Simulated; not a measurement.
**PbSe (Clausthalite): optical spectrum from first principles**

Aim: the dielectric function of PbSe (Clausthalite), and the optical constants that follow from it.

Main program and level: unnamed code; DFT, PBE, plane-wave PAW, default files, scalar-relativistic, independent-particle optical response without local fields.

The experiments to compare with:

For PbSe, cubic rock salt (undoped, melt-grown polycrystalline PbSe, 300 K), “Multiple valence bands convergence and strong phonon scattering lead to high thermoelectric performance in p-type PbSe” (2022, pmc:9296461) gives, by infrared diffuse reflectance: band gap (optical gap from Kubelka-Munk analysis) about 0.24 eV [optical gap from Kubelka-Munk diffuse reflectance of a polycrystalline sample …].

Report form: the programs' logs are mostly left out.

### Step 1. Set-up

Symmetry: Fm-3m, No. 225, cubic system. Conventional cell: a = 6.121 Å, b = 6.121 Å, c = 6.121 Å, α = 90.00°, β = 90.00°, γ = 90.00°. Nearest to Pb lie 6 Se at 3.06 Å. Nearest to Se lie 6 Pb at 3.06 Å. Farther neighbours and most contacts between anions are not listed.

Coordinates:

```cif
data_structure
_symmetry_space_group_name_H-M 'P 1'
_symmetry_Int_Tables_number 1
_cell_length_a 4.3284
_cell_length_b 4.3284
_cell_length_c 4.3284
_cell_angle_alpha 60.000
_cell_angle_beta 60.000
_cell_angle_gamma 60.000
_cell_volume 57.34
loop_
_atom_site_label
_atom_site_type_symbol
_atom_site_fract_x
_atom_site_fract_y
_atom_site_fract_z
_atom_site_occupancy
Pb1 Pb 0.00000 0.00000 0.00000 1
Se2 Se 0.50000 0.50000 0.50000 1
```

### Step 2. Ground state and bands

The self-consistent density comes first; it also tells whether there is a gap, which decides the occupations and the need for a Drude term.

This step: DFT, PBE, plane-wave PAW, default files, scalar-relativistic, ground state.

input.yaml reads:

```yaml
crystal:
  lattice:
    - [0.0, 3.06065, 3.06065]
    - [3.06065, 0.0, 3.06065]
    - [3.06065, 3.06065, 0.0]
  atoms:
    - { symbol: Pb, position: [0.0, 0.0, 0.0] }
    - { symbol: Se, position: [0.5, 0.5, 0.5] }
kpoints:
  mp_grid: { grid: [6, 6, 6] }
  band_path:
    path:
      - [[0.0, 0.0, 0.0], [0.5, 0.0, 0.5], [0.5, 0.25, 0.75], [0.375, 0.375, 0.75], [0.0, 0.0, 0.0], [0.5, 0.5, 0.5], [0.625, 0.25, 0.625], [0.5, 0.25, 0.75], [0.5, 0.5, 0.5], [0.375, 0.375, 0.75]]
      - [[0.625, 0.25, 0.625], [0.5, 0.0, 0.5]]
    npoints: 6
scf:
  occupations: { method: fermi_dirac, width: 0.05 }
  n_extra_bands: 6
hamiltonian:
  xc: pbe
  pseudopotentials: { kind: paw }
output:
  forces: true
  stress: true
  populations: true
  write_bands: true
  write_density: true
  write_potential: true
  elf: true
  volumetric_format: npy
```

Command:

```console
> dft run input.yaml --threads 4 --pin off --max-ram 8192MiB --backend cpu --events-out ev --progress --plain --runs-dir out
```

Wall time 1.6 s (4 threads of Arm Neoverse V1, shared host); peak memory 0.33 GiB; 3.8 s of CPU time.

This step gave:

- free energy: -17376.6062 eV
- Fermi energy: 9.175 eV
- gap by band count: 0.2878 eV
- electrons: 30
- symmetry operations: 48
- pressure: 2.367 GPa
- volume: 57.34 Å³
- gap on the path: 0.2878 eV
- least direct gap on the path: 0.2878 eV

There is a gap, 0.29 eV on the path, so no carriers' term is needed. The cell is left with a pressure of 2.4 GPa, as it stands unrelaxed at this level.

Electronic bands along the path, in eV, zero at the Fermi level; v1 is the highest filled band, c1 the lowest empty one:

| point | v4 | v3 | v2 | v1 | c1 | c2 | c3 | c4 |
| --- | --- | --- | --- | --- | --- | --- | --- | --- |
| Γ | -6.44 | -2.03 | -2.03 | -2.03 | 4.57 | 4.57 | 4.57 | 6.38 |
| halfway | -7.51 | -2.75 | -2.75 | -1.78 | 2.25 | 4.40 | 4.61 | 4.61 |
| X | -7.52 | -5.13 | -3.38 | -3.38 | 3.55 | 5.46 | 5.46 | 5.90 |
| halfway | -7.87 | -4.93 | -3.71 | -2.39 | 3.68 | 3.97 | 5.57 | 5.99 |
| W | -8.15 | -4.38 | -4.38 | -0.94 | 1.74 | 4.80 | 4.80 | 7.58 |
| halfway | -8.16 | -4.64 | -3.77 | -1.55 | 2.37 | 4.31 | 5.16 | 6.43 |
| K | -8.18 | -4.73 | -2.88 | -2.54 | 3.24 | 3.87 | 5.29 | 5.68 |
| halfway | -7.94 | -3.04 | -1.53 | -0.58 | 1.11 | 2.03 | 4.05 | 7.01 |
| Γ | -6.44 | -2.03 | -2.03 | -2.03 | 4.57 | 4.57 | 4.57 | 6.38 |
| halfway | -7.71 | -1.87 | -1.87 | -1.20 | 2.02 | 2.77 | 2.77 | 6.38 |
| L | -8.94 | -1.62 | -1.62 | -0.14 | 0.14 | 1.55 | 1.55 | 8.40 |
| halfway | -8.69 | -3.33 | -2.18 | -1.51 | 1.67 | 2.46 | 3.75 | 7.31 |
| U | -8.18 | -4.73 | -2.88 | -2.54 | 3.24 | 3.87 | 5.29 | 5.68 |
| halfway | -8.16 | -4.64 | -3.77 | -1.55 | 2.37 | 4.31 | 5.16 | 6.43 |
| W | -8.15 | -4.38 | -4.38 | -0.94 | 1.74 | 4.80 | 4.80 | 7.58 |
| halfway | -8.61 | -3.40 | -3.02 | -0.97 | 1.25 | 3.28 | 3.96 | 7.47 |
| L | -8.94 | -1.62 | -1.62 | -0.14 | 0.14 | 1.55 | 1.55 | 8.40 |
| halfway | -8.69 | -3.33 | -2.18 | -1.51 | 1.67 | 2.46 | 3.75 | 7.31 |
| K | -8.18 | -4.73 | -2.88 | -2.54 | 3.24 | 3.87 | 5.29 | 5.68 |
| jump to U | -8.18 | -4.73 | -2.88 | -2.54 | 3.24 | 3.87 | 5.29 | 5.68 |
| halfway | -7.74 | -5.03 | -3.25 | -3.14 | 3.70 | 4.95 | 5.18 | 5.73 |
| X | -7.52 | -5.13 | -3.38 | -3.38 | 3.55 | 5.46 | 5.46 | 5.90 |

ELF in the ac plane of the conventional cell at fractional y = 0.000, with atoms of Pb and Se within 0.2 Å of it. It is the smooth field of the valence electrons, not physical close to the nuclei.

Ten even steps from '_' (0.01) to '@' (0.78), each cell a mean:
```
__::++--==%%@@##==++@@@@++--==--__
--====----##@@@@%%@@@@%%==::==++--
====--::::++%%@@@@@@%%**--..::====
--::::..__::==++****++--..__..::--
**++==::__..::::----::..__..--==++
@@@@%%==..::--========::..--**%%@@
@@@@@@##----====--==++==::++%%@@@@
==##@@%%----==::__..====--**@@@@++
::##@@%%----==..____--==--**@@%%==
**@@@@##----++--..::====::++@@@@##
@@@@@@**::::==++======--::==%%@@@@
%%%%**--....::--------::..::++##%%
==--::..__..::--------..____::--==
----::....--**##%%%%##==::..::----
======::::**@@@@@@@@@@%%==::--==++
..--==----%%@@@@####@@@@++::====::
__..==--==%%@@**::==@@@@**--==--__
```

Valence density in the ac plane of the conventional cell at fractional y = 0.000, with atoms of Pb and Se within 0.2 Å of it. It is the smooth field of the valence electrons, not physical close to the nuclei.

Ten steps, logarithmic in the rise over the least value, from '0' (0 e/Å³) to '9' (33 e/Å³), each cell a mean:
```
65310126984100246
53200113542100134
21100011221000012
10000000110000000
10000000100000000
21100011221000011
43100023443100124
86210135664201248
97310136764211259
74210125653100136
32100012332100112
11000001110000011
00000000000000000
11000001110000001
32100012321100123
54210124763100135
75310137984211256
```

### Step 3. Spectrum

The spectrum is a sum over vertical transitions between filled and empty bands at the fixed density, so many empty bands are needed.

This step: DFT, PBE, plane-wave PAW, default files, scalar-relativistic, independent-particle optical response without local fields.

input.yaml, the sections that differ from step 2:

```yaml
kpoints:
  mp_grid: { grid: [6, 6, 6] }
scf:
  occupations: { method: gaussian, width: 0.02 }
output:
  optics:
    e_range: [0, 22]
    de: 0.05
    sigma: 0.1
    nscf_kmesh: { grid: [10, 10, 10] }
    bands: { spectra_wanted_up_to: 22 }
# crystal, hamiltonian: as in step 2
```

It took 9.6 s on 4 threads; peak memory 0.81 GiB; 35 s of CPU time.

Read-outs, printed or worked out from the files:

```
electronic dielectric constant ε∞, mean over x, y and z (by symmetry where fewer were run)                                                          : 22.89
absorption onset, first axis (α over 10⁴ cm⁻¹, or the direct gap if that lies higher)                                                               : 0.5418 eV
main peak of Im epsilon, first axis                                                                                                                 : 2.546 eV
centre of weight of the strongest loss peak in the window                                                                                           : 14.91 eV
photocurrent from vertical transitions in a film 500 nm thick on a perfect mirror (two passes), AM1.5G, no front reflection, all carriers collected : 64.36 mA/cm²
least direct gap on the mesh                                                                                                                        : 0.2874 eV
bands summed                                                                                                                                        : 49
spectra valid up to                                                                                                                                 : 33.24 eV
program's estimate of the k-sum error in Im epsilon                                                                                                 : 0.29 %
electrons in the f-sum                                                                                                                              : 20.84
```

The Im ε, any direction has structure finer than the step of the table below, so its rows give means over 1 eV, whole bins alone (the curve runs from 0 to 22 eV). Peaks (eV: height): 2.5: 52.8.

Table of Im ε, any direction by photon energy; means over each step:

photon energy (eV), Im ε, any direction and a bar:
```
        1        4.9 #####
        2       27.5 ############################
        3       29.3 ##############################
        4        8.8 #########
        5        3.6 ###
        6        2.6 ##
        7        3.1 ###
        8        3.8 ####
        9        2.4 ##
       10        2.0 ##
       11        1.5 #
       12        1.2 #
       13        0.8 #
       14        0.5 
       15        0.3 
       16        0.3 
       17        0.3 
       18        0.5 
       19        0.6 
       20        0.5 
       21        0.5
```

Table of Re ε, any direction by photon energy:

| photon energy (eV) | Re ε, any direction |
| --- | --- |
| 0.0 | 22.9 |
| 0.5 | 24.1 |
| 1.0 | 26.6 |
| 1.5 | 30.5 |
| 2.0 | 34.2 |
| 2.5 | 12.0 |
| 3.0 | -15.0 |
| 3.5 | -10.9 |
| 4.0 | -9.13 |
| 4.5 | -6.35 |
| 5.0 | -4.25 |
| 5.5 | -2.42 |
| 6.0 | -1.49 |
| 6.5 | -0.258 |
| 7.0 | -0.819 |
| 7.5 | 0.410 |
| 8.0 | -0.953 |
| 8.5 | -1.52 |
| 9.0 | -0.904 |
| 9.5 | -1.08 |
| 10.0 | -1.11 |
| 10.5 | -0.990 |
| 11.0 | -0.820 |
| 11.5 | -0.781 |
| 12.0 | -0.658 |
| 12.5 | -0.642 |
| 13.0 | -0.531 |
| 13.5 | -0.495 |
| 14.0 | -0.238 |
| 14.5 | -0.0761 |
| 15.0 | 0.0731 |
| 15.5 | 0.217 |
| 16.0 | 0.324 |
| 16.5 | 0.419 |
| 17.0 | 0.484 |
| 17.5 | 0.687 |
| 18.0 | 0.763 |
| 18.5 | 0.682 |
| 19.0 | 0.495 |
| 19.5 | 0.486 |
| 20.0 | 0.538 |
| 20.5 | 0.612 |
| 21.0 | 0.644 |
| 21.5 | 0.345 |
| 22.0 | 0.504 |

Values under 1 per cm are given as 1. Table of absorption coefficient, any direction by photon energy:

photon energy (eV), log10 absorption coefficient, any direction (1/cm) and a bar:
```
     0.00        0.0 
     1.00        4.6 #######################
     2.00        5.6 ###########################
     3.00        6.2 ##############################
     4.00        6.1 ##############################
     5.00        6.0 #############################
     6.00        6.0 #############################
     7.00        6.1 ##############################
     8.00        6.1 ##############################
     9.00        6.1 ##############################
    10.00        6.1 ##############################
    11.00        6.1 ##############################
    12.00        6.1 ##############################
    13.00        6.1 ##############################
    14.00        5.9 #############################
    15.00        5.8 ############################
    16.00        5.6 ###########################
    17.00        5.6 ###########################
    18.00        5.7 ############################
    19.00        5.9 #############################
    20.00        5.8 ############################
    21.00        5.9 #############################
    22.00        5.6 ############################
```

The reflectivity at normal incidence, any direction has structure finer than the step of the table below, so its rows give means over 1 eV, whole bins alone (the curve runs from 0 to 22 eV). Peaks (eV: height): 2.9: 70.8, 7.1: 37.7, 8.2: 41.3, 13.6: 40.3.

The reflectivity at normal incidence, any direction by photon energy; means over each step:

```csv
photon energy (eV),"reflectivity at normal incidence, any direction (%)"
1,46.2
2,56.1
3,68.5
4,67.8
5,60.1
6,38.5
7,27.5
8,33.1
9,35.7
10,34.5
11,34.9
12,35.0
13,35.8
14,34.4
15,19.2
16,7.86
17,3.62
18,2.43
19,5.19
20,3.96
21,5.19
```

The loss function −Im 1/ε at q → 0, any direction has structure finer than the step of the table below, so its rows give means over 0.5 eV, whole bins alone (the curve runs from 0 to 22 eV). Peaks (eV: height): 14.80: 2.79, 19.25: 1.05, 21.45: 1.46.

The loss function −Im 1/ε at q → 0, any direction by energy loss; means over each step:

| energy loss (eV) | loss function −Im 1/ε at q → 0, any direction |
| --- | --- |
| 0.5 | 0.00269 |
| 1.0 | 0.00599 |
| 1.5 | 0.0101 |
| 2.0 | 0.0139 |
| 2.5 | 0.0185 |
| 3.0 | 0.0304 |
| 3.5 | 0.0437 |
| 4.0 | 0.0548 |
| 4.5 | 0.0769 |
| 5.0 | 0.117 |
| 5.5 | 0.198 |
| 6.0 | 0.298 |
| 6.5 | 0.361 |
| 7.0 | 0.275 |
| 7.5 | 0.331 |
| 8.0 | 0.217 |
| 8.5 | 0.268 |
| 9.0 | 0.362 |
| 9.5 | 0.370 |
| 10.0 | 0.384 |
| 10.5 | 0.436 |
| 11.0 | 0.498 |
| 11.5 | 0.552 |
| 12.0 | 0.642 |
| 12.5 | 0.721 |
| 13.0 | 0.866 |
| 13.5 | 1.05 |
| 14.0 | 1.74 |
| 14.5 | 2.46 |
| 15.0 | 2.74 |
| 15.5 | 2.18 |
| 16.0 | 1.55 |
| 16.5 | 1.17 |
| 17.0 | 0.911 |
| 17.5 | 0.587 |
| 18.0 | 0.607 |
| 18.5 | 0.745 |
| 19.0 | 0.970 |
| 19.5 | 1.02 |
| 20.0 | 0.920 |
| 20.5 | 0.793 |
| 21.0 | 0.882 |
| 21.5 | 1.32 |

Optical constants at common wavelengths, from n + ik = √ε:

```
wavelength (nm)     n      k  R (%)     1/α
           1064  5.30  0.548   47.0  154 nm
            800  5.62  1.049   50.0   61 nm
            532  6.20  3.520   61.4   12 nm
            450  3.81  5.336   70.5  6.7 nm
            365  2.05  3.885   66.4  7.5 nm
            308  1.23  3.238   68.2  7.6 nm
            248  0.78  2.203   61.3  9.0 nm
```

In reflection the computed colour is faintly blue: x = 0.295, y = 0.312, luminous reflectivity 60 %.

The f-sum over the summed bands holds 20.8 of the cell's 30 electrons outside the frozen cores, 22 of which lie in bands more than 12 eV below the Fermi level, whose transitions come at higher energies. Up to 22 eV the strength has a mean oscillator energy of 3.5 eV, well above the main peak, so higher transitions carry much of it.

### Step 4. What came out

```json
{"gap on the path": "0.288 eV", "least direct gap on the path": "0.288 eV", "electronic dielectric constant ε∞, mean over x, y and z (by symmetry where fewer were run) (independent particles)": "22.9", "absorption onset, first axis (α over 10⁴ cm⁻¹, or the direct gap if that lies higher)": "0.542 eV", "main peak of Im epsilon, first axis": "2.55 eV", "centre of weight of the strongest loss peak in the window, first axis": "14.9 eV", "photocurrent from vertical transitions in a film 500 nm thick on a perfect mirror (two passes), AM1.5G, no front reflection, all carriers collected": "64.4 mA/cm²"}
```

At this level (PBE, independent particles) PbSe has ε∞ = 22.9 and n = 5.05 at 1550 nm; absorption sets in near 0.5 eV, and Im ε peaks at 2.5 eV. The gap on the path is direct, 0.29 eV. The absorption coefficient passes 10⁴ cm⁻¹ at 0.54 eV, in the infrared, so it absorbs across the visible. The strongest loss structure up to 22 eV has its centre of weight at 14.9 eV; a free-electron gas of the 20.8 electrons in the f-sum would put its plasmon at 22.4 eV. Distinct maxima of Im ε, read by a parabola through the highest points, lie at 2.55 eV (53) and 7.98 eV (4.8). The f-sum over the summed bands holds 20.8 of the cell's 30 electrons outside the frozen cores, 22 of which lie in bands more than 12 eV below the Fermi level, whose transitions come at higher energies. Up to 22 eV the strength has a mean oscillator energy of 3.5 eV, well above the main peak, so higher transitions carry much of it. In reflection the computed colour is faintly blue: x = 0.295, y = 0.312, luminous reflectivity 60 %. Excitons and phonon-assisted transitions are missing, and so are local fields; PBE gaps are as a rule too small, which pulls the onset down and ε∞ up, while the missing spin-orbit coupling works the other way with such heavy atoms. In the base run ε includes the program's bounded estimate of what the bands above those summed add. Spin-orbit coupling is left out although heavy atoms are present.

Comparison with the measured values:

| quantity | measured | PBE |
| --- | --- | --- |
| band gap (least gap) (eV) | 0.24 | 0.29 (+0.05 eV) |

Measured values from pmc:9296461 (2022).

Verdict: The band gap is off by +0.05 eV. An optical gap can lie under the band gap by the exciton's binding. Spin-orbit coupling, left out here, can change the gap with such heavy elements. Zero-point and thermal motion shift the measured gap. No cell relaxation is part of this session.

[Logs are printed without paths, hosts, clocks, repeated set-up lines and the standing remarks that a program may print on its own settings, such as how far it seeks lower states.]

[Hosts, paths, dates, database ids (printed as entryN), source tags and the programs' standing remarks are cut or masked in the printed files.]
